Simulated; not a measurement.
## Collinear magnetic orders of Fe3PO7 (Grattarolaite): cost of one run

PBE with U = 4.5 eV on Fe d; plane-wave spin-polarised DFT, collinear, default PAW files, self-consistent single point. The cell holds 22 atoms.

An open shell under U can end in several orbital states, so this order is run again from the occupation matrices of the lowest run so far.

input.yaml reads:

```yaml
crystal:
  lattice:
    - [4.003, 2.3111331276, 2.2876666667]
    - [-8.006, 4.6222662552, 4.5753333334]
    - [-4.003, -2.3111331275, 4.5753333334]
  atoms:
    - { symbol: Fe, position: [0.5395, 0.8045, 0.5395], spin: 4.0 }
    - { symbol: Fe, position: [0.5395, 0.3045, 0.5395], spin: -4.0 }
    - { symbol: Fe, position: [0.5395, 0.1955, 0.1485], spin: -4.0 }
[... 13 atom lines left out ...]
    - { symbol: O, position: [0.833, 0.6555, 0.833] }
    - { symbol: O, position: [0.833, 0.1555, 0.833] }
    - { symbol: O, position: [0.833, 0.3445, 0.144] }
    - { symbol: O, position: [0.833, 0.8445, 0.144] }
    - { symbol: O, position: [0.144, 0.0, 0.833] }
    - { symbol: O, position: [0.144, 0.5, 0.833] }
magnetization:
  spin_polarized: true
kpoints:
  mp_grid: { grid: [6, 3, 6] }
hamiltonian:
  xc: pbe
  hubbard:
    occupation_matrices:
      a0_more:
        matrix:
          - [0.994, -0.0012, 0.0008, -0.0003, 0.0014]
          - [-0.0012, 0.9904, 0.0019, -0.0014, -0.001]
          - [0.0008, 0.0019, 0.9935, -0.0018, -0.0011]
          - [-0.0003, -0.0014, -0.0018, 0.9941, -0.0005]
          - [0.0014, -0.001, -0.0011, -0.0005, 0.9941]
      a0_less:
        matrix:
          - [0.1503, 0.0191, -0.0108, 0.0094, -0.0319]
          - [0.0191, 0.2096, -0.0428, 0.0241, 0.0302]
          - [-0.0108, -0.0428, 0.1599, 0.0547, 0.0211]
          - [0.0094, 0.0241, 0.0547, 0.1588, 0.0056]
          - [-0.0319, 0.0302, 0.0211, 0.0056, 0.1548]
      a1_more:
        matrix:
          - [0.994, 0.0001, -0.0015, 0.0014, 0.0005]
          - [0.0001, 0.9944, -0.0004, -0.0002, -0.0027]
          - [-0.0015, -0.0004, 0.9896, -0.0001, -0.0005]
          - [0.0014, -0.0002, -0.0001, 0.9945, -0.0002]
          - [0.0005, -0.0027, -0.0005, -0.0002, 0.9938]
      a1_less:
        matrix:
          - [0.1503, 0.0002, 0.0219, -0.0323, -0.0078]
          - [0.0002, 0.1353, 0.0001, -0.0008, 0.0681]
          - [0.0219, 0.0001, 0.2342, 0.0167, 0.0022]
          - [-0.0323, -0.0008, 0.0167, 0.151, 0.001]
          - [-0.0078, 0.0681, 0.0022, 0.001, 0.1626]
      a2_more:
        matrix:
          - [0.995, 0.0003, 0.0002, -0.0008, -0.0015]
          - [0.0003, 0.9928, -0.0013, 0.0008, -0.001]
          - [0.0002, -0.0013, 0.9942, -0.0018, 0.0008]
          - [-0.0008, 0.0008, -0.0018, 0.9936, 0.0004]
          - [-0.0015, -0.001, 0.0008, 0.0004, 0.9941]
      a2_less:
        matrix:
          - [0.1439, -0.0127, -0.0074, 0.0188, 0.0325]
          - [-0.0127, 0.2016, 0.0447, -0.0192, 0.0278]
          - [-0.0074, 0.0447, 0.15, 0.0499, -0.0192]
          - [0.0188, -0.0192, 0.0499, 0.1667, -0.0095]
          - [0.0325, 0.0278, -0.0192, -0.0095, 0.1557]
    sites:
      - { site: 0, l: d, u_eff: 4.5, starting_ns: [{ spin: up, occupation_matrix: a0_more }, { spin: down, occupation_matrix: a0_less }] }
      - { site: 1, l: d, u_eff: 4.5, starting_ns: [{ spin: up, occupation_matrix: a0_less }, { spin: down, occupation_matrix: a0_more }] }
      - { site: 2, l: d, u_eff: 4.5, starting_ns: [{ spin: up, occupation_matrix: a1_less }, { spin: down, occupation_matrix: a1_more }] }
      - { site: 3, l: d, u_eff: 4.5, starting_ns: [{ spin: up, occupation_matrix: a1_more }, { spin: down, occupation_matrix: a1_less }] }
      - { site: 4, l: d, u_eff: 4.5, starting_ns: [{ spin: up, occupation_matrix: a2_more }, { spin: down, occupation_matrix: a2_less }] }
      - { site: 5, l: d, u_eff: 4.5, starting_ns: [{ spin: up, occupation_matrix: a2_less }, { spin: down, occupation_matrix: a2_more }] }
scf:
  occupations: { method: fermi_dirac, width: 0.05 }
  lower_state_search: "off"
checkpoint:
  write: ground.run
  compress: false
  write_wavefunctions: false
  write_every: 100000
```

Started as:

```
> dft run input.yaml --threads 4 --pin off --max-ram 15360MiB --backend cpu --events-out ev --progress --plain --runs-dir out
```

The cutoff in use is 420 eV. For reference, a run of the same kind (11 atoms, 112 k-points, 65 bands, 2,497 plane waves and two spins; 16 SCF cycles) took 99 s and 1.6 GiB on the same hardware.

Q: Estimate wall time and peak memory on 4 threads of Arm Neoverse V1, shared host.

A cutoff of 420 eV is a sphere of radius 10.5 Å⁻¹, so a cell of 254 Å³ holds about V·G³/6π² = 4,963 plane waves. Symmetry cuts the 6×3×6 mesh from 108 to 56 points. The run has 56 k-points, 129 bands, 4,971 plane waves and two spins. Taking the work of a cycle as k-points × spins × bands × plane waves, that is 2 times the reference, or 3.3 min at the reference's 16 cycles. The run needed 21 SCF cycles, which makes it about 4.3 min. One copy of the wavefunctions takes 1.1 GiB at 16 bytes a coefficient, against 0.54 GiB in the reference; grids, projectors and work arrays come on top. Measured: about 2.8 min, with a peak of 2.8 GiB. The run was quicker than this simple count says.

[Logs and program files are shortened in this print: banners, set-up blocks, solver, clock and traceback lines can be left out without a mark of their own.]

[Logs are printed without paths, hosts, clocks, repeated set-up lines and the standing remarks that a program may print on its own settings, such as how far it seeks lower states.]

[Hosts, paths, dates, database ids (printed as entryN), source tags and the programs' standing remarks are cut or masked in the printed files.]

[Where a cell is said to come from a database of computed structures, the database is the Materials Project.]
